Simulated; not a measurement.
# InSe (layers cut from the bulk crystal): the gap up the ladder of methods

What gap does each level of theory give for InSe (layers cut from the bulk crystal), and in what time?

Method: density functionals, hybrids and G0W0, plane waves, PAW.

Most raw output is cut from this account.

**1. Starting point**

The cell holds 8 atoms: 4 Se and 4 In. Its edges and angles: a = 4.033 Å, b = 4.033 Å, c = 50.600 Å, α = 90.0°, β = 90.0°, γ = 120.0°. It derives from InSe. Regions: layer 1, 4 atoms (2 Se and 2 In); layer 2, 4 atoms (2 Se and 2 In). Vacuum lies along c.

The structure was relaxed with PBE-D3(BJ). At the settings of the band run the largest force is still 0.08 eV/Å. The runs that relaxed it are not among those shown. The default PAW set here is soft_2. Its files were made with PBE. The Coulomb interaction is cut off across the vacuum.

**2. PBE on the 6×6×1 mesh**

Levels along a band path and on the mesh show where this functional puts the band edges.

This step: DFT, PBE, plane waves, PAW.

input.yaml reads:

```yaml
crystal:
  lattice:
    - [4.0332661517, 0.0, 0.0]
    - [-2.0166330758, 3.4929109476, 0.0]
    - [0.0, 0.0, 50.6]
  atoms:
    - { symbol: Se, position: [0.3333333333, 0.6666666667, 0.3646777383] }
    - { symbol: In, position: [0.6666666667, 0.3333333333, 0.3901887342] }
    - { symbol: In, position: [0.6666666667, 0.3333333333, 0.4454208876] }
    - { symbol: Se, position: [0.3333333333, 0.6666666667, 0.4708554273] }
    - { symbol: Se, position: [0.6666666667, 0.3333333333, 0.5291778991] }
    - { symbol: In, position: [0.0, 0.0, 0.5545785117] }
    - { symbol: In, position: [0.0, 0.0, 0.6098095269] }
    - { symbol: Se, position: [0.6666666667, 0.3333333333, 0.6353222617] }
  periodic: [true, true, false]
kpoints:
  mp_grid: { grid: [6, 6, 1] }
  band_path:
    path:
      - [0, 0, 0]
      - [0.5, 0, 0]
      - [0.3333333333333, 0.3333333333333, 0]
      - [0, 0, 0]
    npoints: 10
hamiltonian:
  xc: pbe
scf:
  occupations: { method: fermi_dirac, width: 0.02 }
  n_extra_bands: 6
output:
  eigenvalues: true
  forces: true
  stress: true
  write_density: true
  write_potential: true
  elf: true
  volumetric_format: npy
```

Command:

```sh
$ dft run input.yaml --threads 3 --pin off --max-ram 92160MiB --backend cuda --events-out ev --progress --plain --runs-dir out --devices 1 --max-vram 13GiB
```

The job ended after 7.1 s (1 × NVIDIA H100 80GB HBM3 (shared by 6 runs) with 3 threads of AMD EPYC 7R13 (Zen 3), shared host; peak memory 1.3 GiB).

This step gave:

```yaml
filled_bands: 58
gap: 1.031 eV
valence_top_at: k = (0.067, 0.067, 0.000)
conduction_bottom_at: Γ
least_direct_gap: 1.097 eV
cell_height: 50.60 Å
thickness_between_outer_atoms: 13.69 Å
ionisation_potential_top_face: 5.627 eV
electron_affinity_top_face: 4.597 eV
```

Over mesh and path the gap is 1.031 eV, from k = (0.067, 0.067, 0.000) to k = Γ. The least direct gap found is 1.097 eV, at k = Γ. On the 6×6×1 mesh alone the same run gives 1.083 eV, so that mesh misses an edge of PBE: 1.083 − 1.031 = +0.052 eV.

**3. PBE+SOC on the 6×6×1 mesh**

This run has two-component orbitals with spin-orbit coupling.

This step: DFT, PBE with spin-orbit coupling, plane waves, PAW.

input.yaml, the sections that differ from step 2:

```yaml
kpoints:
  mp_grid: { grid: [6, 6, 1] }
  band_path:
    path:
      - [0.0, 0.0, 0.0]
      - [0.5, 0.0, 0.0]
      - [0.3333333333, 0.3333333333, 0.0]
      - [0.0666666667, 0.0666666667, 0.0]
    npoints: 1
scf:
  occupations: { method: fermi_dirac, width: 0.02 }
  n_extra_bands: 12
magnetization:
  noncollinear: true
  spin_orbit: true
output:
  eigenvalues: true
  forces: true
  stress: true
# crystal, hamiltonian: as in step 2
```

Elapsed: 8.9 s, on 1 × NVIDIA H100 80GB HBM3 (shared by 6 runs) with 3 threads; peak memory 1.4 GiB; 13 s of CPU time.

This step gave:

* gap: 1.014 eV
* valence top at: k = (0.067, 0.067, 0.000)
* conduction bottom at: Γ
* least direct gap: 1.063 eV
* cell height: 50.60 Å
* thickness between outer atoms: 13.69 Å
* ionisation potential (top face): 5.601 eV
* electron affinity (top face): 4.587 eV

Over mesh and listed points the gap is 1.014 eV, from k = (0.067, 0.067, 0.000) to k = Γ. The least direct gap found is 1.063 eV, at k = Γ. On the 6×6×1 mesh alone the same run gives 1.063 eV, so that mesh misses an edge of PBE+SOC: 1.063 − 1.014 = +0.049 eV. PBE+SOC against PBE: 1.014 − 1.031 = −0.017 eV, with the same mesh, set of files (read in its fully relativistic form for the spin-orbit run) and cutoff, and both edges at the same k points. The spin-orbit run sees mesh and listed points alone, so its gap is an upper bound: the coupling can move an edge off these points, the more so as this crystal has no centre of inversion, and the change over the zone, its sign included where it is small, is not known.

**4. HSE06 on the 6×6×1 mesh**

HSE06 mixes in a quarter of exact exchange at short range.

This step: DFT, HSE06, plane waves, PAW.

Changes to input.yaml since step 3:

```diff
@@ -25,12 +25,7 @@
 hamiltonian:
-  xc: pbe
+  xc: hse06
 scf:
-  occupations: { method: fermi_dirac, width: 0.02 }
-  n_extra_bands: 12
-magnetization:
-  noncollinear: true
-  spin_orbit: true
+  occupations: { method: fixed }
+  n_extra_bands: 6
 output:
   eigenvalues: true
-  forces: true
-  stress: true
```

Elapsed: 76 s, on 1 × NVIDIA H100 80GB HBM3 (shared by 6 runs) with 3 threads; peak memory 2.5 GiB.

Numbers from this step:

```
gap                             : 1.758 eV
valence top at                  : k = (0.067, 0.067, 0.000)
conduction bottom at            : Γ
least direct gap                : 1.792 eV
ionisation potential (top face) : 6.136 eV
electron affinity (top face)    : 4.378 eV
exact-exchange fraction         : 0.25
```

Over mesh and listed points the gap is 1.758 eV, from k = (0.067, 0.067, 0.000) to k = Γ. The least direct gap found is 1.792 eV, at k = Γ. On the 6×6×1 mesh alone the same run gives 1.792 eV, so that mesh misses an edge of HSE06: 1.792 − 1.758 = +0.034 eV. HSE06 against PBE: 1.758 − 1.031 = +0.727 eV, with the same mesh, files and cutoff, and both edges at the same k points.

**5. G0W0@PBE, 6×6×1 mesh, 947 empty bands, screening to 70 eV**

G0W0 replaces the xc potential by a self-energy built once from the orbitals of the start. Levels are corrected in the window of bands that the input names, at points of the mesh.

This step: G0W0 on PBE, plane waves, PAW.

Changes to input.yaml since step 4:

```diff
@@ -17,15 +17,12 @@
   mp_grid: { grid: [6, 6, 1] }
-  band_path:
-    path:
-      - [0.0, 0.0, 0.0]
-      - [0.5, 0.0, 0.0]
-      - [0.3333333333, 0.3333333333, 0.0]
-      - [0.0666666667, 0.0666666667, 0.0]
-    npoints: 1
 hamiltonian:
-  xc: hse06
+  xc: pbe
 scf:
   occupations: { method: fixed }
-  n_extra_bands: 6
-output:
-  eigenvalues: true
+  convergence: { dr2_threshold: 1.0e-10 }
+gw:
+  n_empty_bands: 947
+  ecut_chi: 70.0
+  qp_bands: [v2, c2]
+  qp_kpoints: band_edges
+  screening: { model: contour_deformation }
```

Elapsed: 86 s, on 1 × NVIDIA H100 80GB HBM3 (shared by 6 runs) with 3 threads; peak memory 4.2 GiB.

Numbers from this step:

| Item | Value |
| --- | --- |
| bands summed | 1005 |
| plane waves in the screening matrix | 951 |
| G0W0 gap over the corrected points | 1.884 eV |
| k of the valence top | 0, 0, 0 |
| k of the conduction bottom | 0, 0, 0 |
| starting gap on the mesh | 1.083 eV |
| Z at the valence top | 0.7490 |
| Z at the conduction bottom | 0.7741 |
| least direct G0W0 gap over the corrected points | 1.884 eV |

Over 6 of 7 irreducible mesh points the G0W0 gap is 1.884 eV, direct, at k = Γ. The PBE gap of this run on the mesh is 1.083 eV. Other states bound it: the two that bound the G0W0 gap lie 1.097 eV apart in PBE, so state for state the correction is 1.884 − 1.097 = +0.787 eV, while gap against gap it is 1.884 − 1.083 = +0.801 eV.

**6. The ladder**

Each gap is the least one over the points named; times are wall times on shared hosts, not benchmarks. A G0W0 time includes the run's own self-consistent start. Runs with listed points see these and the mesh alone, so an edge that moves elsewhere is missed. Rows marked * are further runs, not shown as steps, whose inputs differ from the G0W0 step on the same start in the columns given; solver thresholds can differ too.

| level | mesh | files, cutoff | bands summed, screening | points | gap (eV) | valence top | conduction bottom | least direct gap (eV) | time |
| --- | --- | --- | --- | --- | --- | --- | --- | --- | --- |
| PBE | 6×6×1 | soft_2 PAW, 420 eV | - | mesh and path | 1.031 | (0.067, 0.067, 0.000) | Γ | 1.097 | 7.1 s |
| PBE+SOC | 6×6×1 | soft_2 PAW, 420 eV | - | mesh and listed points | 1.014 | (0.067, 0.067, 0.000) | Γ | 1.063 | 8.9 s |
| HSE06 | 6×6×1 | soft_2 PAW, 420 eV | - | mesh and listed points | 1.758 | (0.067, 0.067, 0.000) | Γ | 1.792 | 76 s |
| G0W0@PBE* | 6×6×1 | soft_2 PAW, 420 eV | 437, 38 eV | 6 of 7 irreducible mesh points | 1.870 | Γ | Γ | 1.870 | 48 s |
| G0W0@PBE | 6×6×1 | soft_2 PAW, 420 eV | 1005, 70 eV | 6 of 7 irreducible mesh points | 1.884 | Γ | Γ | 1.884 | 86 s |

**7. Outcome**

```
PBE, over mesh and path                                           : 1.031 eV
PBE+SOC, over mesh and listed points                              : 1.014 eV
HSE06, over mesh and listed points                                : 1.758 eV
G0W0@PBE (1005 bands, 6×6×1), over 6 of 7 irreducible mesh points : 1.884 eV
known limits                                                      : finite bands, screening cutoff and k mesh; no spin-orbit coupling in G0W0; d shells not analysed; screening cutoff under 40 eV in some runs
```

**Reading.** The rows run from 1.014 eV (PBE+SOC) to 1.884 eV (G0W0@PBE (1005 bands, 6×6×1)). They differ in bands and screening cutoff of G0W0 and the points over which the gap was sought as well as in level, so only pairs that share these are like for like. PBE+SOC against PBE: 1.014 − 1.031 = −0.017 eV, with the same mesh, set of files (read in its fully relativistic form for the spin-orbit run) and cutoff, and both edges at the same k points. The spin-orbit run sees mesh and listed points alone, so its gap is an upper bound: the coupling can move an edge off these points, the more so as this crystal has no centre of inversion, and the change over the zone, its sign included where it is small, is not known. HSE06 against PBE: 1.758 − 1.031 = +0.727 eV, with the same mesh, files and cutoff, and both edges at the same k points. G0W0@PBE (1005 bands, 6×6×1) moves the gap of its own start on the mesh by 1.884 − 1.083 = +0.801 eV, with other states at the edges (they lie 1.097 eV apart at the start). Over mesh and path, PBE puts the valence top at k = (0.067, 0.067, 0.000), where no G0W0 correction was computed. The G0W0 gap over the whole zone is therefore not known from this run; at its settings it can only be equal to or under the 1.884 eV found, and no correction is carried over from another point. For the start itself the gap is 1.031 eV over mesh and path and 1.083 eV on the mesh of the G0W0 run. What spin-orbit coupling does to the G0W0 levels was not computed, so no sum with the G0W0 gap is formed. For G0W0@PBE: from 437 bands and 38 eV to 1005 bands and 70 eV the gap moves by 1.884 − 1.870 = +0.014 eV; bands and screening cutoff rise together, so their parts are not told apart. Two runs can't test a law of convergence, so the limit is not known. The G0W0 runs are scalar-relativistic. One-shot GW is known to converge slowly in bands for compounds with shallow d shells. The cell holds In; the filling of the d shell and its place against the gap were not analysed here. No pair of G0W0 runs that differ in the mesh alone is shown (6×6×1 is a supercell whose nearest images lie 24 Å apart), so the error from the mesh is not known here. G0W0 is shown with one set of atomic data (soft_2 PAW), so the error from the files is not known here. A screening cutoff under 40 eV is crude: G0W0@PBE with 437 bands at 38 eV.

[Paths, hosts, dates, memory and timing lines, banners, echoed tables and standing remarks are left out of the program output.]

[Logs are printed without paths, hosts, clocks, repeated set-up lines and the standing remarks that a program may print on its own settings, such as how far it seeks lower states.]

[Runs of the session that timed out or met a known fault of the program may be left out.]

[Cells called generated may have been cut or substituted from an entry of the Crystallography Open Database or the Materials Project.]

[Hosts, paths, dates, database ids (printed as entryN), source tags and the programs' standing remarks are cut or masked in the printed files.]
